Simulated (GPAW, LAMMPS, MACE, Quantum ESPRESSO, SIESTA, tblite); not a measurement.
**Site energies of a vacancy of O in 47In2O3-53ZnO (mol %) with crystalline order left by the classical run (65 atoms) across programs**

At which of several sites of 47In2O3-53ZnO (mol %) with crystalline order left by the classical run (65 atoms) does a vacancy of O cost least, and do cheaper methods find the same site as plane waves?

Results are calculated, not measured.

## (1) The cell

The cell holds 65 atoms (18 In, 10 Zn and 37 O), with edges of 9.48, 9.48 and 9.48 Å. Recipe: 65 atoms (18 Sc, 10 Zn, 37 O) placed at random at 4.13 g/cm³, melted at 5000 K for 10 ps at fixed volume with the Morse and Coulomb pair potential with partial charges (Pedone, Malavasi, Menziani, Cormack and Segre, J. Phys. Chem. B 110, 11780 (2006)). Quenched from 5000 K to 300 K at 30 K/ps and fixed volume, held 10 ps at zero pressure, then minimised at fixed cell. Then Sc was replaced by In and the cell scaled by 1.027 (the potential has no terms for the new elements, so the cell is a start for a DFT relaxation). Then the atoms were relaxed with MACE MPA-0 medium in the fixed cell.

## (2) The reference input

Quantum ESPRESSO 7.5: Kohn-Sham DFT, PBE, SSSP efficiency 1.3.0 pseudopotentials, plane waves. Its input, pw.in, for the unchanged cell:

```
&control
  calculation = 'scf'
  pseudo_dir = './pseudo'
  outdir = './tmp'
  disk_io = 'none'
  tprnfor = .true.
  tstress = .true.
/
&system
  ibrav = 0
  nat = 65
  ntyp = 3
  ecutwfc = 60
  ecutrho = 480
  nosym = .true.
  occupations = 'smearing'
  smearing = 'fd'
  degauss = 0.003675
/
&electrons
  conv_thr = 3.3e-07
  electron_maxstep = 100
  mixing_beta = 0.4
  mixing_mode = 'plain'
  diagonalization = 'david'
/
ATOMIC_SPECIES
In 114.818 In.upf
Zn 65.380 Zn.upf
O 15.999 O.upf
CELL_PARAMETERS angstrom
9.47720 0.00000 0.00000
0.00000 9.47720 0.00000
0.00000 0.00000 9.47720
ATOMIC_POSITIONS crystal
In 0.58066 0.22608 0.94430
In 0.10012 0.89125 0.36590
In 0.28431 0.55726 0.48854
In 0.92788 0.72107 0.58993
[... 59 atom lines left out ...]
O 0.61197 0.02039 0.86505
O 0.21197 0.42450 0.31700
K_POINTS gamma
```

```console
$ OMP_NUM_THREADS=1 mpirun -np 4 pw.x -in pw.in > output.txt
```

Wall time 3 min (4 MPI ranks of Arm Neoverse V1, shared host); peak memory 2.6 GiB; 12 min of CPU time.

It converged with an r.m.s. force component of 0.064 eV/Å and a pressure of 1.4 GPa.

## (3) The levels

The levels share the cells and solve them as single points, though not every level runs every cell. CPU time is summed over a level's finished runs, on a host shared with the other runs, so it is rough; the force column is the median over cells of the r.m.s. difference of force components from the reference.

| level | basis or training data | k-points | runs finished | CPU time | peak memory (GiB) | force difference (meV/Å) |
| --- | --- | --- | --- | --- | --- | --- |
| QE, PBE | plane waves, SSSP efficiency, 60/480 Ry | Γ | 3 of 3 | 32 min | 2.6 | reference |
| GPAW dzp, PBE | dzp orbitals, PAW, h 0.18 Å | Γ | 2 of 2 | - | - | 64 |
| SIESTA DZP, PBE | DZP orbitals, shift 0.01 Ry, mesh 500 Ry | Γ | 2 of 2 | - | - | 91 |
| MACE MP-0b3 medium | trained on PBE(+U) plane-wave data | - | 3 of 3 | - | - | 131 |
| MACE MPA-0 medium | trained on PBE(+U) plane-wave data | - | 3 of 3 | - | - | 137 |

Runs without a converged result: tblite GFN1-xTB, 2 single points (crashed). A level enters a table below only where it finished every cell that the table needs.

The reference's own r.m.s. force component runs from 64 to 161 meV/Å over these cells. MACE MPA-0 medium relaxed the atoms, so in the cells that it relaxed its own forces are small, and its entry isn't an independent test there.

## (4) The sites

Each changed cell was relaxed with MACE MPA-0 medium before the single points. Neighbours are the site's nearest atoms before the change.

```csv
site,nearest atoms,their mean distance (Å),atoms within 6 Å,largest move on relaxing (Å),longest force left in the reference (eV/Å)
O32,Zn2In,2.02,70,0.36,0.93
O59,In5,2.33,76,0.32,1.09
```

## (5) Site energies

All changed cells hold the same atoms, so within one level their energies compare with no chemical potential. Energies in eV, less that of O32, the reference's cheapest site; the last column is the largest deviation from the reference once each row's mean is taken off.

| level | O32 | O59 | cheapest | largest deviation |
| --- | --- | --- | --- | --- |
| QE, PBE | 0.00 | 0.16 | O32 | - |
| GPAW dzp, PBE | 0.00 | 0.23 | O32 | 0.03 |
| SIESTA DZP, PBE | 0.00 | 0.07 | O32 | 0.05 |
| MACE MP-0b3 medium | 0.00 | 0.31 | O32 | 0.07 |
| MACE MPA-0 medium | 0.00 | 0.53 | O32 | 0.18 |

## (6) Outcome

In the reference the cheapest site is O32 (Zn2In) and the dearest O59 (In5), 0.16 eV higher. All 4 other levels pick the same cheapest site. GPAW dzp, PBE follows the reference most closely (0.03 eV at worst) and MACE MPA-0 medium least (0.18 eV).

The other programs at PBE deviate by 0.05 eV at most, the learned potentials by 0.07 to 0.18 eV.

**Limits.** The geometries are those of MACE MPA-0 medium; forces of up to 1.1 eV/Å remain in the reference, so relaxing in DFT would lower the energies, by amounts that can differ from site to site and can change the order. For MACE MPA-0 medium alone these are relaxed energies. Defects interact with their periodic images. The reference has no spin polarisation, so cut bonds at a vacancy can't carry moments. Only 2 of the 37 O sites are compared. Learned potentials don't solve for electrons, so the charge or spin state of a defect can't be set in them. The quench rate of 30 K/ps is many orders above laboratory rates, so the cell is likely richer in defects and strain than a real sample. The reference samples only Γ, in a cell whose shortest periodic width is 9 Å. The reference isn't exact: its cutoffs and mesh weren't converged further here. SIESTA's automatically made basis is far from complete, and its potentials were converted by us (checked for H, C, O, Si, Ge and Ca alone). Spin–orbit coupling is left out. Where levels are smeared, the DFT runs use Fermi–Dirac occupations at 580 K (0.05 eV), and energies are free energies.

[Logs are printed without paths, hosts, clocks, repeated set-up lines and the standing remarks that a program may print on its own settings, such as how far it seeks lower states.]

[Hosts, paths, dates, database ids (printed as entryN), source tags and the programs' standing remarks are cut or masked in the printed files.]
